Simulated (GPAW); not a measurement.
## LiCl (P6_3mc): G0W0 on several meshes in GPAW

Wanted: mesh dependence and cost of G0W0 for LiCl (P6_3mc).

Program: GPAW 26.7.0. Level of theory: LDA and many-body steps on it, plane waves. Results are calculated unless marked as measured.

Most raw output is cut from this account.

## Step 1: Starting point

Symmetry: P6_3mc, No. 186, hexagonal system. Conventional cell: a = 3.925 Å, b = 3.925 Å, c = 6.357 Å, α = 90.00°, β = 90.00°, γ = 120.00°. Nearest to Li lie 4 Cl at 2.40 Å. Nearest to Cl lie 4 Li at 2.40 Å. Farther neighbours and most contacts between anions are not listed.

Structure file:

```cif
data_structure
_symmetry_space_group_name_H-M 'P 1'
_symmetry_Int_Tables_number 1
_cell_length_a 3.9249
_cell_length_b 3.9249
_cell_length_c 6.3572
_cell_angle_alpha 90.000
_cell_angle_beta 90.000
_cell_angle_gamma 120.000
_cell_volume 84.81
loop_
_atom_site_label
_atom_site_type_symbol
_atom_site_fract_x
_atom_site_fract_y
_atom_site_fract_z
_atom_site_occupancy
Li1 Li 0.66667 0.33333 0.87602 1
Li2 Li 0.33333 0.66667 0.37602 1
Cl3 Cl 0.66667 0.33333 0.49898 1
Cl4 Cl 0.33333 0.66667 0.99898 1
```

The cell and positions are those that the Materials Project relaxed with its own functionals (PBE, PBE+U or r2SCAN), kept fixed. This is not the form that LiCl usually takes at ambient conditions.

## Step 2: Empty states on the mesh, 3×3×2 mesh, 399 bands

This step: GPAW 26.7.0; DFT, LDA, plane waves, PAW.

The sums over transitions need many empty states on a uniform mesh; this step solves for them.

The input, run.py:

```python
import json
import numpy as np
from gpaw.mpi import world
from gpaw import GPAW

calc = GPAW('gs.gpw').fixed_density(kpts={'size': (3, 3, 2), 'gamma': True},
    parallel={'domain': 1, 'band': 1},
    txt='nscf.txt')
calc.diagonalize_full_hamiltonian(nbands=399)
calc.write('full.gpw', mode='all')
res = {}
kpts = calc.get_ibz_k_points()
res['kpts'] = kpts
res['eigenvalues'] = [calc.get_eigenvalues(kpt=k) for k in range(len(kpts))]
res['n_electrons'] = calc.get_number_of_electrons()

if world.rank == 0:
    with open('result.json', 'w') as f:
        json.dump(res, f, default=lambda x: x.tolist())
```

Started as:

```bash
> mpirun -n 4 gpaw python run.py
```

The job ended after 47 s (4 MPI ranks of Arm Neoverse V1, shared host; peak memory 2.7 GiB; 3.1 min of CPU time).

This step gave:

```
gap                                                           : 5.510 eV
k of the valence top                                          : 0, 0, 0
k of the conduction bottom                                    : 0, 0, 0
least direct gap                                              : 5.510 eV
k points computed                                             : 6
lowest point of the top converged band, above the valence top : 156.1028 eV
```

On this mesh the gap is 5.510 eV.

## Step 3: 3×3×2

G0W0 replaces the xc potential by the self-energy, built once from these orbitals. Only a window of levels is corrected, while the sums run over the empty bands that the input names.

This step: G0W0 on LDA, plane waves, PAW.

The input, run.py:

```python
import json
import numpy as np
from gpaw.mpi import world
from gpaw.response.g0w0 import G0W0

gw = G0W0('full.gpw',
    filename='gw',
    kpts=[0],
    bands=(6, 10),
    ecut=48,
    nbands=64,
    integrate_gamma='WS',
    ppa=True)
gw.calculate()
res = {mode: {k: v for k, v in r.items() if k != 'sigma_eskwn'}
       for mode, r in gw.all_results.items()}

if world.rank == 0:
    with open('result.json', 'w') as f:
        json.dump(res, f, default=lambda x: x.tolist())
```

Started as:

```bash
> mpirun -n 4 gpaw python run.py
```

Elapsed: 8.4 s, on 4 MPI ranks; peak memory 1 GiB; 33 s of CPU time.

This step gave:

```yaml
g0w0_gap_on_the_points_computed: 8.219 eV
least_direct_g0w0_gap_on_the_computed_points: 8.219 eV
z_at_the_valence_top: 0.8224
z_at_the_conduction_bottom: 0.8649
starting_gap_on_the_mesh: 5.510 eV
k_of_the_valence_top: 0, 0, 0
k_of_the_conduction_bottom: 0, 0, 0
```

The gap on the mesh goes from 5.51 eV to 8.22 eV, a correction of +2.71 eV.

## Step 4: Empty states on the mesh, 6×6×4 mesh, 74 bands

This step: DFT, LDA, plane waves, PAW.

The input, run.py:

```python
import json
import numpy as np
from gpaw.mpi import world
from gpaw import GPAW

calc = GPAW('gs.gpw').fixed_density(kpts={'size': (6, 6, 4), 'gamma': True},
    nbands=86,
    convergence={'bands': 74},
    txt='nscf.txt')
calc.write('full.gpw', mode='all')
res = {}
kpts = calc.get_ibz_k_points()
res['kpts'] = kpts
res['eigenvalues'] = [calc.get_eigenvalues(kpt=k) for k in range(len(kpts))]
res['n_electrons'] = calc.get_number_of_electrons()

if world.rank == 0:
    with open('result.json', 'w') as f:
        json.dump(res, f, default=lambda x: x.tolist())
```

Started as:

```bash
> mpirun -n 4 gpaw python run.py
```

Elapsed: 39 s, on 4 MPI ranks; peak memory 0.84 GiB; 2.6 min of CPU time.

Numbers from this step:

* gap: 5.510 eV
* k of the valence top: 0, 0, 0
* k of the conduction bottom: 0, 0, 0
* least direct gap: 5.510 eV
* k points computed: 24
* lowest point of the top converged band, above the valence top: 45.92 eV

On this mesh the gap is 5.510 eV.

## Step 5: 6×6×4

This step: G0W0 on LDA, plane waves, PAW.

The input, run.py:

```python
import json
import numpy as np
from gpaw.mpi import world
from gpaw.response.g0w0 import G0W0

gw = G0W0('full.gpw',
    filename='gw',
    kpts=[0],
    bands=(6, 10),
    ecut=48,
    nbands=64,
    integrate_gamma='WS',
    ppa=True)
gw.calculate()
res = {mode: {k: v for k, v in r.items() if k != 'sigma_eskwn'}
       for mode, r in gw.all_results.items()}

if world.rank == 0:
    with open('result.json', 'w') as f:
        json.dump(res, f, default=lambda x: x.tolist())
```

Started as:

```bash
> mpirun -n 4 gpaw python run.py
```

The job ended after 1.8 min (4 MPI ranks; peak memory 1.4 GiB).

This step gave:

```yaml
g0w0_gap_on_the_points_computed: 8.199 eV
least_direct_g0w0_gap_on_the_computed_points: 8.199 eV
z_at_the_valence_top: 0.8224
z_at_the_conduction_bottom: 0.8657
starting_gap_on_the_mesh: 5.510 eV
k_of_the_valence_top: 0, 0, 0
k_of_the_conduction_bottom: 0, 0, 0
```

Against G0W0 in GPAW (3×3×2 mesh, 64 bands, screening to 48 eV, Godby-Needs plasmon pole), the gap moves by −0.020 eV.

## Step 6: The runs together

Times are wall times on 4 MPI ranks of Arm Neoverse V1, shared host, good to a factor of about two.

| run | mesh | bands | screening cutoff (eV) | DFT gap (eV) | gap on the mesh (eV) | direct (eV) | time |
| --- | --- | --- | --- | --- | --- | --- | --- |
| 3×3×2 | 3×3×2 | 64 | 48 | 5.510 | 8.219 | 8.219 | 8.4 s |
| 6×6×4 | 6×6×4 | 64 | 48 | 5.510 | 8.199 | 8.199 | 1.8 min |

## Step 7: Outcome

```
3×3×2        : 8.219 eV
6×6×4        : 8.199 eV
known limits : not at the basis limit; coarse k mesh
```

**Reading.** 6×6×4: −0.020 eV against 3×3×2. Bands and cutoff are finite, so the gap is not at the basis limit. The miss can reach some tenths of an eV and take either sign; the mesh is an error of its own. These stock PAW sets were not made for GW. In the G0W0 runs levels were corrected at 1 k point alone, so a gap called «on the mesh» is the least over those, and an edge elsewhere would be missed. The 3×3×2 mesh is coarse for this cell, which bears on the long-range parts of exchange and screening.

[Paths, hosts, dates, memory and timing lines, banners, echoed tables and standing remarks are left out of the program output.]

[Logs are printed without paths, hosts, clocks, repeated set-up lines and the standing remarks that a program may print on its own settings, such as how far it seeks lower states.]

[Runs of the session that timed out or met a known fault of the program may be left out.]

[Hosts, paths, dates, database ids (printed as entryN), source tags and the programs' standing remarks are cut or masked in the printed files.]
